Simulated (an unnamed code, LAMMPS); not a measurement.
## Structural relaxation of amorphous 76HfO2-24La2O3 (mol %) (87 atoms)

How does amorphous 76HfO2-24La2O3 (mol %) (87 atoms) relax, and what do bonds, charges and levels look like afterwards?

Program: the unnamed code. Level of theory: Kohn-Sham DFT, PBE, PAW (set soft_2), plane waves. Results are calculated unless marked as measured.

### Step 1. The structure

The cell holds 87 atoms: 19 Hf, 12 La and 56 O. Cell: a = 11.054 Å, b = 11.054 Å, c = 11.054 Å, α = 90.0°, β = 90.0°, γ = 90.0°. 87 atoms (19 Zr, 12 Nd, 56 O) placed at random at 5.36 g/cm³, melted at 5000 K for 10 ps at fixed volume with the Morse and Coulomb pair potential with partial charges (Pedone, Malavasi, Menziani, Cormack and Segre, J. Phys. Chem. B 110, 11780 (2006)). Quenched from 5000 K to 300 K at 50 K/ps and fixed volume, held 5 ps, then minimised at fixed cell. Then Zr was replaced by Hf, Nd was replaced by La (the potential has no terms for the new elements, so the cell is a start for a DFT relaxation).

What the set-up can't give: The quench rate of 50 K/ps is many orders above laboratory rates, so the cell is likely richer in defects and strain than a real sample. The starting topology of bonds comes from the classical model. Only the Γ point is sampled in the main run, in a cell whose shortest periodic width is 11 Å. The levels lack spin–orbit coupling, which is large for the heavy elements here.

### Step 2. The classical run that made the cell

A classical potential supplies the starting structure, since it reaches far longer times than DFT.

This step: classical MD, Morse and Coulomb pair potential with partial charges (Pedone, Malavasi, Menziani, Cormack and Segre, J. Phys. Chem. B 110, 11780 (2006)) (LAMMPS 22 Jul 2025 - Update 4).

Input file in.lmp:

```
# melt-quench of Zr19Nd12O56
units metal
atom_style charge
boundary p p p
region box block 0 11.0542 0 11.0542 0 11.0542
create_box 3 box
mass 1 91.2240   # Zr
mass 2 144.2420   # Nd
mass 3 15.9990   # O
create_atoms 1 random 19 40971 NULL overlap 1.5 maxtry 2000
create_atoms 2 random 12 40978 NULL overlap 1.5 maxtry 2000
create_atoms 3 random 56 40985 NULL overlap 1.5 maxtry 2000
pair_style hybrid/overlay pedone 5.5 coul/long 8.0
pair_coeff * * coul/long
pair_coeff 1 3 pedone 0.206237 2.479675 2.436997 1   # Zr-O
pair_coeff 2 3 pedone 0.014580 1.825100 3.398717 3   # Nd-O
pair_coeff 3 3 pedone 0.042395 1.379316 3.618701 22   # O-O
set type 1 charge 2.4
set type 2 charge 1.8
set type 3 charge -1.2
kspace_style pppm 1.0e-4
neigh_modify delay 0 every 1 check yes
thermo_style custom step time temp pe press density
thermo_modify norm yes
timestep 0.002
thermo 100
min_style cg
minimize 1e-4 1e-4 200 2000
reset_timestep 0
velocity all create 5000 40972 mom yes dist gaussian
fix lim all nve/limit 0.05
fix lan all langevin 5000 5000 0.2 40973 zero yes
thermo 500
run 1000 post no
# [... 10 lines left out ...]
thermo 1250
fix md all nvt temp 300 300 0.2
run 2500 post no
unfix md
thermo 100
min_style cg
minimize 0 1e-3 2000 20000
write_dump all custom glass.dump id type xs ys zs modify sort id
```

Command:

```bash
lmp -in in.lmp -log none -nocite
```

Numbers of over 12 decimals in the logs are rounded to 6 here.

The log of the run:

```text
LAMMPS (22 Jul 2025 - Update 4)
Created orthogonal box = (0 0 0) to (11.0542 11.0542 11.0542)
Created 19 atoms
Created 12 atoms
Created 56 atoms
PPPM initialization ...
  G vector (1/distance) = 0.38114515
  grid = 12 12 12
  estimated relative force accuracy = 6.1220378e-05
   Step          Time           Temp          PotEng         Press         Density
         0   0              0              0.91553943     1130082.7      5.3599897
        80   0.16           0             -13.247386      12344.8        5.3599897
Minimization stats:
  Stopping criterion = energy tolerance
  Energy initial, next-to-last, final =
     0.915539428718471  -13.2461738425534  -13.2473863888096
  Force two-norm initial, final = 364.63614 2.0198946
  Iterations, force evaluations = 80 96
   Step          Time           Temp          PotEng         Press         Density
[... 12 lines left out ...]
[... 1 line left out ...]
   Step          Time           Temp          PotEng         Press         Density
[... 12 lines left out ...]
   Step          Time           Temp          PotEng         Press         Density
[... 2 lines left out ...]
     55000   110            270.7393      -13.386088     -31897.46       5.3599897
     55500   111            278.31349     -13.389155     -29817.532      5.3599897
   Step          Time           Temp          PotEng         Press         Density
     55500   111            278.31349     -13.389155     -29817.532      5.3599897
     55538   111.076        278.31349     -13.428934     -39360.442      5.3599897
Minimization stats:
  Stopping criterion = linesearch alpha is zero
  Energy initial, next-to-last, final =
     -13.3891552467912  -13.4289337023321  -13.4289337023321
  Force two-norm initial, final = 11.90302 0.079956965
  Iterations, force evaluations = 38 103
```

### Step 3. Single point at the start

A single point comes first, to see the forces before anything moves.

Input file input.yaml:

```yaml
crystal:
  lattice:
    - [11.0542, 0.0, 0.0]
    - [0.0, 11.0542, 0.0]
    - [0.0, 0.0, 11.0542]
  atoms:
    - { symbol: Hf, position: [0.77814, 0.17082, 0.34326] }
    - { symbol: Hf, position: [0.47132, 0.98029, 0.54297] }
    - { symbol: Hf, position: [0.58886, 0.47441, 0.57436] }
    - { symbol: Hf, position: [0.09359, 0.32809, 0.33879] }
    - { symbol: Hf, position: [0.58128, 0.34114, 0.11719] }
    - { symbol: Hf, position: [0.88926, 0.50793, 0.58553] }
    - { symbol: Hf, position: [0.27268, 0.15707, 0.07813] }
    - { symbol: Hf, position: [0.79779, 0.85879, 0.16819] }
    - { symbol: Hf, position: [0.38446, 0.62455, 0.83751] }
    - { symbol: Hf, position: [0.77135, 0.32863, 0.84006] }
    - { symbol: Hf, position: [0.08643, 0.68384, 0.34902] }
    - { symbol: Hf, position: [0.66938, 0.75582, 0.73296] }
    - { symbol: Hf, position: [0.64769, 0.57564, 0.31347] }
    - { symbol: Hf, position: [0.38906, 0.70153, 0.54789] }
    - { symbol: Hf, position: [0.43802, 0.28167, 0.36631] }
    - { symbol: Hf, position: [0.63287, 0.60456, 0.0195] }
    - { symbol: Hf, position: [0.00864, 0.22915, 0.60947] }
    - { symbol: Hf, position: [0.10405, 0.41743, 0.86603] }
    - { symbol: Hf, position: [0.68227, 0.16626, 0.61422] }
    - { symbol: La, position: [0.88653, 0.96084, 0.82814] }
    - { symbol: La, position: [0.58906, 0.05238, 0.96157] }
    - { symbol: La, position: [0.42758, 0.82787, 0.20517] }
    - { symbol: La, position: [0.84978, 0.86603, 0.46717] }
    - { symbol: La, position: [0.13732, 0.79458, 0.04357] }
    - { symbol: La, position: [0.08706, 0.72932, 0.66399] }
    - { symbol: La, position: [0.9698, 0.16459, 0.08616] }
    - { symbol: La, position: [0.20004, 0.01862, 0.79007] }
    - { symbol: La, position: [0.37548, 0.2869, 0.73588] }
    - { symbol: La, position: [0.21203, 0.01322, 0.3911] }
    - { symbol: La, position: [0.91557, 0.545, 0.09772] }
    - { symbol: La, position: [0.27827, 0.50954, 0.1321] }
    - { symbol: O, position: [0.93984, 0.33135, 0.94047] }
    - { symbol: O, position: [0.14179, 0.27776, 0.73913] }
    - { symbol: O, position: [0.06974, 0.8621, 0.4226] }
    - { symbol: O, position: [0.05984, 0.50742, 0.2654] }
    - { symbol: O, position: [0.74715, 0.73811, 0.31428] }
    - { symbol: O, position: [0.28355, 0.47023, 0.82709] }
    - { symbol: O, position: [0.3732, 0.1254, 0.91811] }
    - { symbol: O, position: [0.92355, 0.26697, 0.27223] }
    - { symbol: O, position: [0.40266, 0.84712, 0.42167] }
    - { symbol: O, position: [0.87193, 0.9812, 0.0414] }
    - { symbol: O, position: [0.62688, 0.23301, 0.43971] }
    - { symbol: O, position: [0.68979, 0.2073, 0.18662] }
    - { symbol: O, position: [0.97697, 0.75957, 0.19976] }
    - { symbol: O, position: [0.6425, 0.33848, 0.69231] }
    - { symbol: O, position: [0.72473, 0.59022, 0.65641] }
    - { symbol: O, position: [0.74458, 0.49728, 0.91324] }
    - { symbol: O, position: [0.20038, 0.32682, 0.01638] }
    - { symbol: O, position: [0.67692, 0.90828, 0.83953] }
    - { symbol: O, position: [0.88077, 0.34793, 0.68903] }
    - { symbol: O, position: [0.5092, 0.11743, 0.66979] }
    - { symbol: O, position: [0.40548, 0.10488, 0.41323] }
    - { symbol: O, position: [0.78092, 0.71408, 0.04809] }
    - { symbol: O, position: [0.84866, 0.16987, 0.51813] }
    - { symbol: O, position: [0.12273, 0.18682, 0.46695] }
    - { symbol: O, position: [0.63589, 0.26535, 0.95514] }
    - { symbol: O, position: [0.66208, 0.99964, 0.52089] }
    - { symbol: O, position: [0.77245, 0.14586, 0.78044] }
    - { symbol: O, position: [0.83879, 0.81589, 0.67184] }
    - { symbol: O, position: [0.2925, 0.7302, 0.71348] }
    - { symbol: O, position: [0.3264, 0.70887, 0.99049] }
    - { symbol: O, position: [0.4268, 0.23742, 0.16532] }
    - { symbol: O, position: [0.46395, 0.56984, 0.67589] }
    - { symbol: O, position: [0.09186, 0.56028, 0.9938] }
    - { symbol: O, position: [0.71502, 0.48761, 0.15435] }
    - { symbol: O, position: [0.29427, 0.98148, 0.61054] }
    - { symbol: O, position: [0.12864, 0.0747, 0.98015] }
    - { symbol: O, position: [0.48949, 0.47737, 0.0187] }
    - { symbol: O, position: [0.83026, 0.99587, 0.29885] }
    - { symbol: O, position: [0.22888, 0.70618, 0.22618] }
    - { symbol: O, position: [0.52498, 0.81503, 0.62826] }
    - { symbol: O, position: [0.21841, 0.65608, 0.48471] }
    - { symbol: O, position: [0.53734, 0.41921, 0.28573] }
    - { symbol: O, position: [0.52865, 0.61108, 0.45392] }
    - { symbol: O, position: [0.61814, 0.91818, 0.13011] }
    - { symbol: O, position: [0.95716, 0.65361, 0.48875] }
    - { symbol: O, position: [0.74052, 0.48026, 0.45419] }
    - { symbol: O, position: [0.0731, 0.84314, 0.84698] }
    - { symbol: O, position: [0.00992, 0.39035, 0.49762] }
    - { symbol: O, position: [0.54614, 0.66058, 0.1775] }
    - { symbol: O, position: [0.29744, 0.98312, 0.1565] }
    - { symbol: O, position: [0.27654, 0.3733, 0.31912] }
    - { symbol: O, position: [0.56028, 0.68336, 0.86897] }
    - { symbol: O, position: [0.02034, 0.53843, 0.73132] }
    - { symbol: O, position: [0.44071, 0.35949, 0.5388] }
    - { symbol: O, position: [0.14581, 0.1839, 0.21754] }
    - { symbol: O, position: [0.01577, 0.06109, 0.69322] }
kpoints:
  mp_grid: { grid: [1, 1, 1] }
hamiltonian:
  xc: pbe
scf:
  occupations: { method: fermi_dirac, width: 0.025 }
output:
  forces: true
```

Command:

```bash
dft run input.yaml --threads 4 --pin off --max-ram 8192MiB --backend cpu --events-out ev --progress --plain --runs-dir out
```

The log of the run:

```text
Engine: dft, aarch64-unknown-linux-gnu
Pseudopotentials: kind: paw
Pseudopotential: Hf, paw, valence charge 26, recommended cutoff 420 eV (normal), Hf.paw
Pseudopotential: La, paw, valence charge 11, recommended cutoff 420 eV (normal), La.paw
Pseudopotential: O, paw, valence charge 6, recommended cutoff 420 eV (normal), O.paw
[... 5 lines on functional and potentials left out ...]
Crystal: 87 atoms, lattice volume = 1350.772 Å³
Basis set: ecut = 420 eV, 26529 PW (Γ), exchange–correlation on 150×150×150 points (8 copies of the dense FFT grid, shifted against one another)
Bands: 568, of which v1, the nominal top of the filled ones, is band 481 counted from 1 (480 counted from 0)
Symmetry: 1 space group operations
Space group: P1 (ITA 1), of the structure as read, at distance tolerance 1.1e-4 Å
k-points: 1
[... 7 lines on functional and potentials left out ...]
Initial density: superposition of atomic densities (neutral atoms: chi_scale 0, normalization atom), corrected by the library's trained network
Initial wavefunctions: pseudopotential atomic-orbital guess
Functional: x = pbe(κ = 0.804, μ = 0.219515), c = pbe(β = 0.066725)
SCF iter   1: F=—  HF=-405634.523852 eV  |F-HF|=—  |Δ(HF+E_count)|=         —  Δρ=3.59e-3  dr2=3.20e-1  ethr=1.77e-3  ⟨swp⟩=5.0  Hψ=2053  notcnv=0  defer=17
preconditioner: auto → Resta (q_TF=auto, 2.578 Å⁻¹)  ε∞=4.8  [insulator: Δε(μ)=3.596 eV  Ē_g=15.678 eV  σ=0.025 eV  W_gap=1.00  n_scr=388 (ndim 8)  ℏωp=30.7 eV  f_vac=0.116  D(μ)=0.00/eV (n_scr^D=0)  ε∞_Penn≈4.8]
SCF iter   2: F=—  HF=-405634.493201 eV  |F-HF|=—  |Δ(HF+E_count)|=   3.07e-2  Δρ=1.89e-3  dr2=7.26e-2  ethr=3.32e-5  ⟨swp⟩=3.0  Hψ=1065  notcnv=0  defer=78
SCF iter   3: F=—  HF=-405634.489099 eV  |F-HF|=—  |Δ(HF+E_count)|=   4.10e-3  Δρ=9.12e-4  dr2=1.98e-2  ethr=7.55e-6  ⟨swp⟩=4.0  Hψ=875  notcnv=0  defer=68
automatic band count: iteration 3 solves 558 bands in place of 568: the levels show a gap, and the empty bands left out lie too high to hold charge; the band table lists the bands solved (type scf.n_extra_bands for more)
SCF iter   4: F=—  HF=-405634.487382 eV  |F-HF|=—  |Δ(HF+E_count)|=   1.72e-3  Δρ=3.01e-4  dr2=1.59e-3  ethr=2.06e-6  ⟨swp⟩=4.0  Hψ=963  notcnv=0  defer=68
SCF iter   5: F=—  HF=-405634.487841 eV  |F-HF|=—  |Δ(HF+E_count)|=   4.59e-4  Δρ=1.99e-4  dr2=5.32e-4  ethr=1.65e-7  ⟨swp⟩=3.0  Hψ=981  notcnv=0  defer=68
SCF iter   6: F=—  HF=-405634.487835 eV  |F-HF|=—  |Δ(HF+E_count)|=   5.95e-6  Δρ=5.59e-5  dr2=5.38e-5  ethr=5.53e-8  ⟨swp⟩=2.0  Hψ=971  notcnv=0  defer=68
SCF iter   7: F=—  HF=-405634.484937 eV  |F-HF|=—  |Δ(HF+E_count)|=   2.90e-3  Δρ=3.16e-5  dr2=1.68e-5  ethr=5.60e-9  ⟨swp⟩=2.0  Hψ=1036  notcnv=0  defer=68
SCF iter   8: F=—  HF=-405634.484949 eV  |F-HF|=—  |Δ(HF+E_count)|=   1.20e-5  Δρ=2.53e-5  dr2=8.19e-6  ethr=1.74e-9  ⟨swp⟩=2.0  Hψ=959  notcnv=0  defer=68
SCF iter   9: F=—  HF=-405634.484951 eV  |F-HF|=—  |Δ(HF+E_count)|=   1.10e-6  Δρ=5.09e-6  dr2=5.89e-7  ethr=8.52e-10  ⟨swp⟩=2.0  Hψ=883  notcnv=0  defer=68
SCF iter  10: F=—  HF=-405634.484951 eV  |F-HF|=—  |Δ(HF+E_count)|=   7.12e-7  Δρ=3.71e-6  dr2=2.01e-7  ethr=6.12e-11  ⟨swp⟩=2.0  Hψ=971  notcnv=0  defer=68
SCF iter  11: F=-405634.484951 eV  HF=-405634.484951 eV  |F-HF|=5.27e-8  |Δ(HF+E_count)|=   8.84e-8  Δρ=2.62e-6  dr2=8.94e-8  ethr=1.04e-11  ⟨swp⟩=4.0  Hψ=2004  notcnv=0
SCF 1 converged in 11 iterations: F = -405634.484951 eV  dr2 = 8.94e-8
  greatest PAW one-centre occupation: 0.999 electrons in one spin orbital (limit 2), on the Hf atom at site 6 (counted from 0), in its partial waves of l = 0
SCF converged after 11 iterations
Free energy (F): -405634.484951 eV
Harris-Foulkes:  -405634.484951 eV  (|F-HF|=5.27e-8)
Internal energy: -405634.484951 eV  (E = F + TS)
E sigma→0 (E₀):  -405634.484951 eV
Fermi energy:    11.443023 eV
--- Per-component energies (eV) ---
  E_band       = -3253.897449
  E_kinetic    = 20038.243053
  E_local      = -176989.605834  (includes V_loc(G=0)·N_el)
  E_nonlocal   = -19778.267132
  E_hartree    = 80621.620057
  E_xc         = -11492.472144
  E_vxc        = -12081.777694  (∫ρ·V_xc dr)
  E_paw        = -205463.313832  (= ΣΔE_a)
  E_vpaw       = 24314.131028  (= ΣTr[D̂ρ^β])
  E_aug_tail   = 0.136727  (compensation charges beyond the density's cutoff)
  E_ewald      = -92570.825846
  E_smearing   = -0.000000  (= −TS)
  E_closure    = -0.000000  (closes the sum)
  Σ components = -405634.484951   (vs F -405634.484951, Δ=0.00e0)
--- Forces (eV/Å), atoms counted from 1 ---
  atom   1  Hf    -0.38856088     0.35113615    -0.85518508
  atom   2  Hf     0.76215228     0.88972436     0.30834230
  atom   3  Hf     0.26248765    -0.03777181     0.00323903
  atom   4  Hf     0.00033540    -0.15191969     0.55259935
  atom   5  Hf     0.04624653    -0.73599444     0.31790368
  atom   6  Hf     0.02145765    -0.56858385    -0.41358527
  atom   7  Hf     0.41215344    -0.01702221    -0.23184690
  atom   8  Hf    -1.19160314     0.09007297    -1.06204574
  atom   9  Hf    -0.79547420     0.07626440    -0.32851890
  atom  10  Hf    -0.08344301     1.14539886     0.75148845
  atom  11  Hf     0.58734075     0.11730722    -0.05573547
  atom  12  Hf    -1.24558514     0.75203166    -0.62525634
  atom  13  Hf     0.10405640     0.38173808     0.30251315
  atom  14  Hf    -0.16709161    -0.54372965    -0.51481287
[...]
atom  86  O     -0.24897929    -0.31138580     0.14027982
  atom  87  O      0.44195774     0.08681095    -0.26536920
  max |Σ_I F_I| component: 1.55e-4 eV/Å
```

Wall time 29 s (4 threads of Arm Neoverse V1, shared host); peak memory 2.2 GiB.

Reading the cycles: dr2 is the Hartree energy of the density residual (eV), the measure of convergence; HF is the Harris–Foulkes estimate of the energy, which meets the free energy F at convergence.

Read from the output:

```yaml
free_energy: -405634.4850 eV
free_energy_per_atom: -4662.4653 eV/atom
scf_cycles: 11
r_m_s_force_component: 0.3514 eV/Å
longest_force: 1.599 eV/Å
fermi_energy: 11.44 eV
```

The r.m.s. force component of 0.35 eV/Å sets the starting point.

Neighbours are counted within 2.82 Å (O-Hf), 3.19 Å (O-La).

Length of the force by element and coordination:

```csv
element,coordination,atoms,mean length of the force (eV/Å),spread,least,most
Hf,all,19,0.803,0.391,0.265,1.60
Hf,5,3,1.15,0.312,0.864,1.58
Hf,6,16,0.738,0.370,0.265,1.60
La,all,12,0.554,0.204,0.210,0.949
La,5,2,0.312,0.102,0.210,0.414
La,6,5,0.545,0.151,0.357,0.773
La,7,5,0.661,0.197,0.389,0.949
O,all,56,0.448,0.171,0.137,0.973
O,2,1,0.237,0,0.237,0.237
O,3,36,0.448,0.186,0.137,0.973
O,4,19,0.460,0.135,0.280,0.744
```

(Continued in part 2 of 4.)

[Logs are printed without paths, hosts, clocks, repeated set-up lines and the standing remarks that a program may print on its own settings, such as how far it seeks lower states.]

[Hosts, paths, dates, database ids (printed as entryN), source tags and the programs' standing remarks are cut or masked in the printed files.]
